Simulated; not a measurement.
## The vacancy V_Ca in CaO (Fm-3m) at charge −2

Wanted: the geometry of V_Ca at charge −2 in CaO (Fm-3m), and the states that it brings. We take a cell of 54 host atoms with 1 Ca taken out.

Calculated with an electronic-structure code; plane-wave PAW DFT, r2SCAN; relaxation and single points of a defect supercell at fixed charge in a uniform background.

## Step 1: Starting point

The cell holds 53 atoms: 26 Ca and 27 O. Cell: a = 10.325 Å, b = 10.325 Å, c = 10.325 Å, α = 60.0°, β = 60.0°, γ = 60.0°. It derives from CaO (space group Fm-3m). Nearest the centre at fractional (0.667, 0.667, 0.333): O28 at 2.43 Å, O32 at 2.43 Å, O44 at 2.43 Å, O34 at 2.43 Å, O50 at 2.43 Å, O46 at 2.43 Å, Ca45 at 3.44 Å, Ca47 at 3.44 Å. The cell carries charge −2.

The host's dielectric constants go in as inputs: 3.85 for the electrons alone, 16.67 with the ions, computed on the host (DFPT, PBEsol, on the r2SCAN cell), and a cell off the functional's own equilibrium shifts the ionic part.

The relaxed host is scaled by +1.5 % along all axes; the dielectric constants are those of the unstrained host.

The cell's shortest repeat is 10.3 Å.

## Step 2: Relaxing the atoms, r2SCAN

Random displacements of about 0.05 Å break the site symmetry at the start, so that the relaxation can reach a distorted minimum if there is one. Forces are taken at one point at (¼, ¼, ¼). The cell holds 2 electrons more than the neutral one, with a uniform background that keeps it neutral on the whole.

qm2.relax/input.yaml

```yaml
crystal:
  lattice:
    - [0.0, 7.30097332, 7.30097332]
    - [7.30097332, 0.0, 7.30097332]
    - [7.30097332, 7.30097332, 0.0]
  atoms:
    - { symbol: Ca, position: [0.0, 0.0, 0.0] }
    - { symbol: O, position: [0.16666667, 0.16666667, 0.16666667] }
    - { symbol: Ca, position: [0.0, 0.0, 0.33333333] }
    - { symbol: O, position: [0.16666667, 0.16666667, 0.5] }
    - { symbol: Ca, position: [0.0, 0.0, 0.66666667] }
    - { symbol: O, position: [0.16666667, 0.16666667, 0.83333333] }
    - { symbol: Ca, position: [0.0, 0.33333333, 0.0] }
    - { symbol: O, position: [0.16666667, 0.5, 0.16666667] }
    - { symbol: Ca, position: [0.0, 0.33333333, 0.33333333] }
    - { symbol: O, position: [0.16666667, 0.5, 0.5] }
    - { symbol: Ca, position: [0.0, 0.33333333, 0.66666667] }
    - { symbol: O, position: [0.16666667, 0.5, 0.83333333] }
    - { symbol: Ca, position: [0.0, 0.66666667, 0.0] }
    - { symbol: O, position: [0.16666667, 0.83333333, 0.16666667] }
    - { symbol: Ca, position: [0.0, 0.66666667, 0.33333333] }
    - { symbol: O, position: [0.16666667, 0.83333333, 0.5] }
    - { symbol: Ca, position: [0.0, 0.66666667, 0.66666667] }
    - { symbol: O, position: [0.16666667, 0.83333333, 0.83333333] }
    - { symbol: Ca, position: [0.33333333, 0.0, 0.0] }
    - { symbol: O, position: [0.5, 0.16666667, 0.16666667] }
    - { symbol: Ca, position: [0.33333333, 0.0, 0.33333333] }
    - { symbol: O, position: [0.5, 0.16666667, 0.5] }
    - { symbol: Ca, position: [0.33333333, 0.0, 0.66666667] }
    - { symbol: O, position: [0.5, 0.16666667, 0.83333333] }
    - { symbol: Ca, position: [0.33333333, 0.33333333, 0.0] }
    - { symbol: O, position: [0.5, 0.5, 0.16666667] }
    - { symbol: Ca, position: [0.33333333, 0.33333333, 0.33333333] }
    - { symbol: O, position: [0.5, 0.5, 0.5] }
    - { symbol: Ca, position: [0.33333333, 0.33333333, 0.66666667] }
    - { symbol: O, position: [0.5, 0.5, 0.83333333] }
    - { symbol: Ca, position: [0.33333333, 0.66666667, 0.0] }
    - { symbol: O, position: [0.5, 0.83333333, 0.16666667] }
    - { symbol: Ca, position: [0.33333333, 0.66666667, 0.33333333] }
    - { symbol: O, position: [0.5, 0.83333333, 0.5] }
    - { symbol: Ca, position: [0.33333333, 0.66666667, 0.66666667] }
    - { symbol: O, position: [0.5, 0.83333333, 0.83333333] }
    - { symbol: Ca, position: [0.66666667, 0.0, 0.0] }
    - { symbol: O, position: [0.83333333, 0.16666667, 0.16666667] }
    - { symbol: Ca, position: [0.66666667, 0.0, 0.33333333] }
    - { symbol: O, position: [0.83333333, 0.16666667, 0.5] }
    - { symbol: Ca, position: [0.66666667, 0.0, 0.66666667] }
    - { symbol: O, position: [0.83333333, 0.16666667, 0.83333333] }
    - { symbol: Ca, position: [0.66666667, 0.33333333, 0.0] }
    - { symbol: O, position: [0.83333333, 0.5, 0.16666667] }
    - { symbol: Ca, position: [0.66666667, 0.33333333, 0.33333333] }
    - { symbol: O, position: [0.83333333, 0.5, 0.5] }
    - { symbol: Ca, position: [0.66666667, 0.33333333, 0.66666667] }
    - { symbol: O, position: [0.83333333, 0.5, 0.83333333] }
    - { symbol: Ca, position: [0.66666667, 0.66666667, 0.0] }
    - { symbol: O, position: [0.83333333, 0.83333333, 0.16666667] }
    - { symbol: O, position: [0.83333333, 0.83333333, 0.5] }
    - { symbol: Ca, position: [0.66666667, 0.66666667, 0.66666667] }
    - { symbol: O, position: [0.83333333, 0.83333333, 0.83333333] }
  host:
    repeats: [3, 3, 3]
    atoms:
      - { symbol: Ca, position: [0.0, 0.0, 0.0] }
      - { symbol: O, position: [0.5, 0.5, 0.5] }
total_charge: -2
basis:
  ecutwfc: 500
  xc_grid: 2
hamiltonian:
  xc: r2scan
  pseudopotentials: { kind: paw, paw: { folder: soft_1 } }
kpoints:
  mp_grid: { grid: [1, 1, 1], shift: [0.25, 0.25, 0.25] }
scf:
  occupations: { method: fixed }
  max_iter: 80
output:
  forces: true
  charged_corrections:
    epsilon: 3.85
    static_epsilon: 16.67
    defect_position: [0.666667, 0.666667, 0.333333]
relax:
  f_tol: 0.02
  max_steps: 80
  random_displacement: { amplitude: 0.05, seed: 1117 }
checkpoint:
  write: "../qm2.relax.run"
  compress: false
  write_wavefunctions: true
  write_every: 100000
```

Run with:

```sh
dft run input.yaml --threads 4 --pin off --max-ram 15073MiB --backend cpu --events-out ev --progress --plain --runs-dir out
```

Numbers of over 12 decimals in the logs are rounded to 6 here.

What it wrote:

```text
[... repeated set-up lines and file paths are left out, and long positions are rounded to six places ...]
Engine: dft, aarch64-unknown-linux-gnu
Pseudopotentials: kind: paw
Pseudopotential: Ca, paw, valence charge 10, recommended cutoff 500 eV (meta_gga), soft_1/Ca.paw
Pseudopotential: O, paw, valence charge 6, recommended cutoff 500 eV (meta_gga), soft_1/O.paw
Functional definition: r2SCAN
  parameter k0 = 0.174
  parameter k1 = 0.065
  parameter a1 = 4.9479
  exchange = r2scan_x(k0 = k0, k1 = k1, a1 = a1)
  correlation = r2scan_c
Crystal: 53 atoms, lattice volume = 778.345 Å³
Basis set: ecut = 500 eV, 19795 PW (Γ), exchange–correlation on 160×160×160 points (8 copies of the dense FFT grid, shifted against one another)
Bands: 265, of which v1, the nominal top of the filled ones, is band 212 counted from 1 (211 counted from 0)
Symmetry: 1 space group operations
k-points: 1
Non-local potential: Ca, projectors of the file, l = 0: 3, l = 1: 2, l = 2: 2
Non-local potential: O, projectors of the file, l = 0: 2, l = 1: 2, l = 2: 1
PAW form: soft (Blöchl's): semilocal exchange-correlation on the pseudo side does not see the compensation charge
PAW frozen core: Ca, regenerated for the run's functional (the file was generated under x = pbe(κ = 0.804, μ = 0.219515), c = pbe(β = 0.066725))
PAW frozen core: O, regenerated for the run's functional (the file was generated under x = pbe(κ = 0.804, μ = 0.219515), c = pbe(β = 0.066725))
PAW one-centre angular grid: Ca, 302 points (default); XC on 160 Gauss nodes
PAW one-centre angular grid: O, 302 points (default); XC on 160 Gauss nodes
Initial density: superposition of atomic densities (chi_scale 0.1, normalization cell, long waves kept (reshape's long-wave potential 0.28 eV rms))
Initial wavefunctions: pseudopotential atomic-orbital guess
Functional: x = r2scan, c = r2scan; τ floored in thin density (d = 2e-4 eV/Å³)
SCF iter   1: F=—  HF=-62798.667071 eV  |F-HF|=—  |Δ(HF+E_count)|=         —  Δρ=9.33e-2  dr2=6.00e1  dr2_τ=1.21e0  ethr=3.10e-3  ⟨swp⟩=5.0  Hψ=816  notcnv=0  defer=53
preconditioner: auto → Resta (q_TF=auto, 2.466 Å⁻¹)  ε∞=3.0  [insulator: Δε(μ)=2.421 eV  Ē_g=17.978 eV  n_scr=180 (ndim 8)  ℏωp=25.7 eV  f_vac=0.002  ε∞_Penn≈3.0]
SCF iter   2: F=—  HF=-62793.267210 eV  |F-HF|=—  |Δ(HF+E_count)|=    5.40e0  Δρ=3.96e-2  dr2=1.36e1  dr2_τ=2.30e0  ethr=3.10e-3  ⟨swp⟩=9.0  Hψ=534  notcnv=0  defer=50
SCF iter   3: F=—  HF=-62792.214725 eV  |F-HF|=—  |Δ(HF+E_count)|=    1.05e0  Δρ=1.78e-2  dr2=2.74e0  dr2_τ=1.46e-1  ethr=3.10e-3  ⟨swp⟩=2.0  Hψ=373  notcnv=0  defer=50
SCF iter   4: F=—  HF=-62793.348887 eV  |F-HF|=—  |Δ(HF+E_count)|=    1.13e0  Δρ=7.92e-3  dr2=3.71e-1  dr2_τ=5.02e-2  ethr=6.47e-4  ⟨swp⟩=3.0  Hψ=431  notcnv=0  defer=50
SCF iter   5: F=—  HF=-62793.329842 eV  |F-HF|=—  |Δ(HF+E_count)|=   1.90e-2  Δρ=3.55e-3  dr2=9.25e-2  dr2_τ=1.06e-2  ethr=8.75e-5  ⟨swp⟩=5.0  Hψ=375  notcnv=0  defer=51
SCF iter   6: F=—  HF=-62793.321580 eV  |F-HF|=—  |Δ(HF+E_count)|=   8.26e-3  Δρ=6.12e-4  dr2=2.77e-3  dr2_τ=2.01e-4  ethr=2.18e-5  ⟨swp⟩=4.0  Hψ=307  notcnv=0  defer=51
SCF iter   7: F=—  HF=-62793.324874 eV  |F-HF|=—  |Δ(HF+E_count)|=   3.29e-3  Δρ=2.38e-4  dr2=3.94e-4  dr2_τ=3.85e-5  ethr=6.54e-7  ⟨swp⟩=2.0  Hψ=355  notcnv=0  defer=51
SCF iter   8: F=—  HF=-62793.324873 eV  |F-HF|=—  |Δ(HF+E_count)|=   1.74e-6  Δρ=8.48e-5  dr2=5.36e-5  dr2_τ=6.08e-6  ethr=9.29e-8  ⟨swp⟩=2.0  Hψ=324  notcnv=0  defer=51
SCF iter   9: F=-62793.324882 eV  HF=-62793.324879 eV  |F-HF|=2.16e-6  |Δ(HF+E_count)|=   6.62e-6  Δρ=1.97e-5  dr2=4.80e-6  dr2_τ=2.73e-7  ethr=2.36e-9  ⟨swp⟩=5.0  Hψ=779  notcnv=0
SCF 1 converged in 9 iterations: F = -62793.324882 eV  dr2 = 4.80e-6
  greatest PAW one-centre occupation: 0.995 electrons in one spin orbital (limit 2), on the Ca atom at site 46 (counted from 0), in its partial waves of l = 0
relax step   1: F+E_penalty+E_count = -62793.32488151 eV  Δ(F+E_penalty+E_count) = +0.000e0 eV  max|allowed force component| = 2.298e0 eV/Å  Δτ_max = 0.0000 Å  (9 SCF iters, dr2 threshold 1.00e-5 eV, accepted)
[... the SCF cycles and remarks between the steps are left out from here to the last step ...]
relax step   2: F+E_penalty+E_count = -62795.52360971 eV  Δ(F+E_penalty+E_count) = -2.199e0 eV  max|allowed force component| = 3.700e-1 eV/Å  Δτ_max = 0.1987 Å  (6 SCF iters, dr2 threshold 1.00e-4 eV, accepted)
relax step   3: F+E_penalty+E_count = -62795.70818268 eV  Δ(F+E_penalty+E_count) = -1.846e-1 eV  max|allowed force component| = 1.490e-2 eV/Å  Δτ_max = 0.0515 Å  (6 SCF iters, dr2 threshold 8.55e-6 eV, accepted)
iter 1 solved again at ethr=7.66e-10 eV; its pass at ethr=3.10e-3 eV (dr2=3.25e-6 eV) is discarded
SCF iter   1: F=—  HF=-62795.708181 eV  |F-HF|=—  |Δ(HF+E_count)|=         —  Δρ=2.80e-5  dr2=3.25e-6  dr2_τ=4.68e-7  ethr=7.66e-10  ⟨swp⟩=1.0  Hψ=655  notcnv=0  defer=46
SCF iter   2: F=—  HF=-62795.708183 eV  |F-HF|=—  |Δ(HF+E_count)|=   1.39e-6  Δρ=1.50e-5  dr2=9.63e-7  dr2_τ=1.68e-7  ethr=7.66e-10  ⟨swp⟩=2.0  Hψ=326  notcnv=0  defer=46
SCF iter   3: F=—  HF=-62795.708183 eV  |F-HF|=—  |Δ(HF+E_count)|=   7.98e-7  Δρ=7.23e-6  dr2=2.99e-7  dr2_τ=3.80e-8  ethr=2.27e-10  ⟨swp⟩=2.0  Hψ=323  notcnv=0  defer=46
SCF iter   4: F=-62795.708184 eV  HF=-62795.708184 eV  |F-HF|=1.96e-9  |Δ(HF+E_count)|=   2.16e-7  Δρ=1.05e-6  dr2=7.17e-9  dr2_τ=5.16e-10  ethr=2.36e-11  ⟨swp⟩=4.0  Hψ=750  notcnv=0
SCF 4 converged in 4 iterations: F = -62795.708184 eV  dr2 = 7.17e-9
relax step   4: F+E_penalty+E_count = -62795.70818365 eV  Δ(F+E_penalty+E_count) = -9.757e-7 eV  max|allowed force component| = 1.492e-2 eV/Å  Δτ_max = 0.0000 Å  (4 SCF iters, accepted)
NSCF: frozen V_eff on 1 k-points
the search or the solves at the SCF's close may have found levels that the self-consistency loop had missed (the run counts none). By its estimate they hold under 1e-12 electrons; where the run keeps them, the occupations were computed again with them
the band table was solved once a step of the walk had ended and its energy, with any forces and stress, was formed, with the checks that follow a solve (1233 applications of the Hamiltonian). They found nothing against the state; [...]
iter 1 solved again at ethr=1.69e-12 eV; its pass at ethr=3.10e-3 eV (dr2=7.17e-9 eV) is discarded
SCF iter   1: F=—  HF=-62795.708184 eV  |F-HF|=—  |Δ(HF+E_count)|=         —  Δρ=1.05e-6  dr2=7.16e-9  dr2_τ=5.17e-10  ethr=1.69e-12  ⟨swp⟩=2.0  Hψ=910  notcnv=0
SCF iter   2: F=-62795.708184 eV  HF=-62795.708184 eV  |F-HF|=1.13e-9  |Δ(HF+E_count)|=   1.54e-9  Δρ=5.92e-7  dr2=2.87e-9  dr2_τ=1.69e-10  ethr=1.69e-12  ⟨swp⟩=2.0  Hψ=474  notcnv=0
SCF 5 converged in 2 iterations: F = -62795.708184 eV  dr2 = 2.87e-9
NSCF: frozen V_eff on 1 k-points
the band table was solved once a step of the walk had ended and its energy, with any forces and stress, was formed, with the checks that follow a solve (893 applications of the Hamiltonian). They found nothing against the state; [...]
SCF converged after 2 iterations
Free energy (F): -62795.708184 eV
Harris-Foulkes:  -62795.708184 eV  (|F-HF|=1.13e-9)
Internal energy: -62795.708184 eV  (E = F + TS)
E sigma→0 (E₀):  -62795.708184 eV
Fermi energy:    6.654599 eV
--- Per-component energies (eV) ---
  E_band       = -3317.495938
  E_kinetic    = 11250.395457
  E_local      = -25142.411511  (includes V_loc(G=0)·N_el)
  E_nonlocal   = 3725.003158
  E_hartree    = 8463.611826
  E_xc         = -5280.672610
  E_vxc        = -7523.377519  (∫ρ·V_xc dr)
  E_paw        = -27093.065902  (= ΣΔE_a)
  E_vpaw       = -3019.351857  (= ΣTr[D̂ρ^β])
  E_aug_tail   = 0.006582  (compensation charges beyond the density's cutoff)
  E_vtau       = 465.015166  (kinetic-family band-sum trace: ∫τ·v_τ [+ j·A + Jᵃ·Aᵃ] dr)
  E_ewald      = -28711.975470
  E_core_change = -6.599714  (= ΣΔE_core)
  E_smearing   = -0.000000  (= −TS)
  E_closure    = -0.000000  (closes the sum)
  E_deformation_potential = -35.835765  (in the stress; not in F)
  Σ components = -62795.708184   (vs F -62795.708184, Δ=0.00e0)
--- Forces (eV/Å), atoms counted from 1 ---
  atom   1  Ca    -0.00159652     0.00035933     0.00467209
  atom   2  O      0.00008134     0.00000388     0.00158798
  [... 25 atoms left out ...]
  atom  28  O      0.00114181    -0.00375293     0.00370088
  [... 3 atoms left out ...]
  atom  32  O     -0.00029999    -0.00216390    -0.00906892
  atom  33  Ca     0.00177036    -0.00200654     0.00210108
  atom  34  O     -0.00574026     0.00712234    -0.00745952
  atom  35  Ca    -0.00167745    -0.00081902     0.00166007
  [... 8 atoms left out ...]
  atom  44  O      0.00953020    -0.00460578    -0.00866309
  atom  45  Ca     0.00216176     0.00115378     0.00622645
  atom  46  O      0.00239570     0.00024276     0.00131106
  atom  47  Ca     0.00228754    -0.00317394    -0.00147132
  [... 2 atoms left out ...]
  atom  50  O     -0.00145468     0.00446128    -0.00496532
  [... 3 atoms left out ...]
  max |Σ_I F_I| component: 2.95e-2 eV/Å
--- Charged-cell corrections in eV (Makov–Payne, q = -2.000 e, ε = 16.670) ---
  F (periodic)     = -62795.708184  (uncorrected; the corrections below are reported, never added to it)
  E_corr1          = +0.542452  (monopole, q²α_M/2εL)
  F Makov-Payne    = -62795.165731  (F + E_corr1; no measured alignment; for a localised charge, not one spread in a band: unchecked)
  no potential alignment in this run, which stands beside a crystal: run the host's input off dft write-host-input, and read the two finished runs by dft place-levels (neither reads a slab, a wire or a sheet, whose cell leaves a vacuum)
--- Band table (eV) ---
  k-point 0: bands = ["-32.8234", "-32.8155", "-32.7927", "-32.7920", [... 257 left out ...] "14.6668", "14.6673", "14.7264", "14.7268"]
--- Relaxed structure (4 steps of the walk, 4 accepted, 0 SCFs on fresh bases) ---
  F+E_penalty+E_count = -62795.70818365 eV   max|allowed force component| = 1.492e-2 eV/Å
  atoms:
    - { symbol: Ca, position: [0.001330, -0.000193, -0.001218] }
    - { symbol: O, position: [0.167168, 0.165547, 0.166718] }
    [... 25 atoms left out ...]
    - { symbol: O, position: [0.487047, 0.485234, 0.513053] }
    [... 3 atoms left out ...]
    - { symbol: O, position: [0.487076, 0.845813, 0.152535] }
    - { symbol: Ca, position: [0.341274, 0.665578, 0.332951] }
    - { symbol: O, position: [0.486996, 0.846101, 0.513002] }
    - { symbol: Ca, position: [0.341174, 0.665585, 0.658964] }
    [... 8 atoms left out ...]
    - { symbol: O, position: [0.847587, 0.485285, 0.152444] }
    - { symbol: Ca, position: [0.667223, 0.339502, 0.332913] }
    - { symbol: O, position: [0.847508, 0.485401, 0.513142] }
    - { symbol: Ca, position: [0.667328, 0.339506, 0.658986] }
    [... 2 atoms left out ...]
    - { symbol: O, position: [0.847440, 0.845963, 0.152657] }
    [... 3 atoms left out ...]
```

The job ended after 66 s (4 threads of Arm Neoverse V2, shared host; peak memory 2 GiB; 4.2 min of CPU time).

The steps of the relaxation:

```
step  energy less that of the first step (eV)  largest force component (eV/Å)
   1                                   0.0000                          2.2984
   2                                  -2.1987                          0.3700
   3                                  -2.3833                          0.0149
   4                                  -2.3833                          0.0149
```

The atoms that moved most (Å, from the sites as typed, ahead of the random displacement, the mean shift of all atoms taken out):

```
atom      dx      dy      dz  length
 O44  -0.200  -0.001   0.000   0.200
 O34   0.199  -0.001   0.002   0.199
 O50   0.001   0.000   0.199   0.199
 O46   0.001   0.199   0.001   0.199
 O28  -0.001   0.000  -0.199   0.199
 O32  -0.001  -0.198   0.001   0.198
Ca33   0.001   0.054   0.054   0.077
Ca15   0.000  -0.054  -0.054   0.076
```

The largest force component ends at 0.0149 eV/Å, within the tolerance of 0.02 eV/Å. The energy fell by 2.38 eV, counted from the randomly displaced start.

The atoms nearest to the centre after the run:

```
atom  distance (Å)
 O34         2.622
 O50         2.629
 O32         2.631
 O46         2.633
 O28         2.636
 O44         2.645
Ca39         3.355
Ca52         3.360
Ca21         3.360
Ca35         3.361
Ca37         3.363
Ca15         3.363
Ca33         3.367
Ca47         3.370
Ca13         3.372
Ca49         3.373
```

[end of part 1 of 2]

[Logs are printed without paths, hosts, clocks, repeated set-up lines and the standing remarks that a program may print on its own settings, such as how far it seeks lower states.]

[Hosts, paths, dates, database ids (printed as entryN), source tags and the programs' standing remarks are cut or masked in the printed files.]

[A defect's name tells the site on which it was built; relaxed atoms can leave that site.]

[For some hosts the program warned that the k-mesh of the response run may be too coarse for force constants and the static dielectric constant; such warnings are not shown here.]
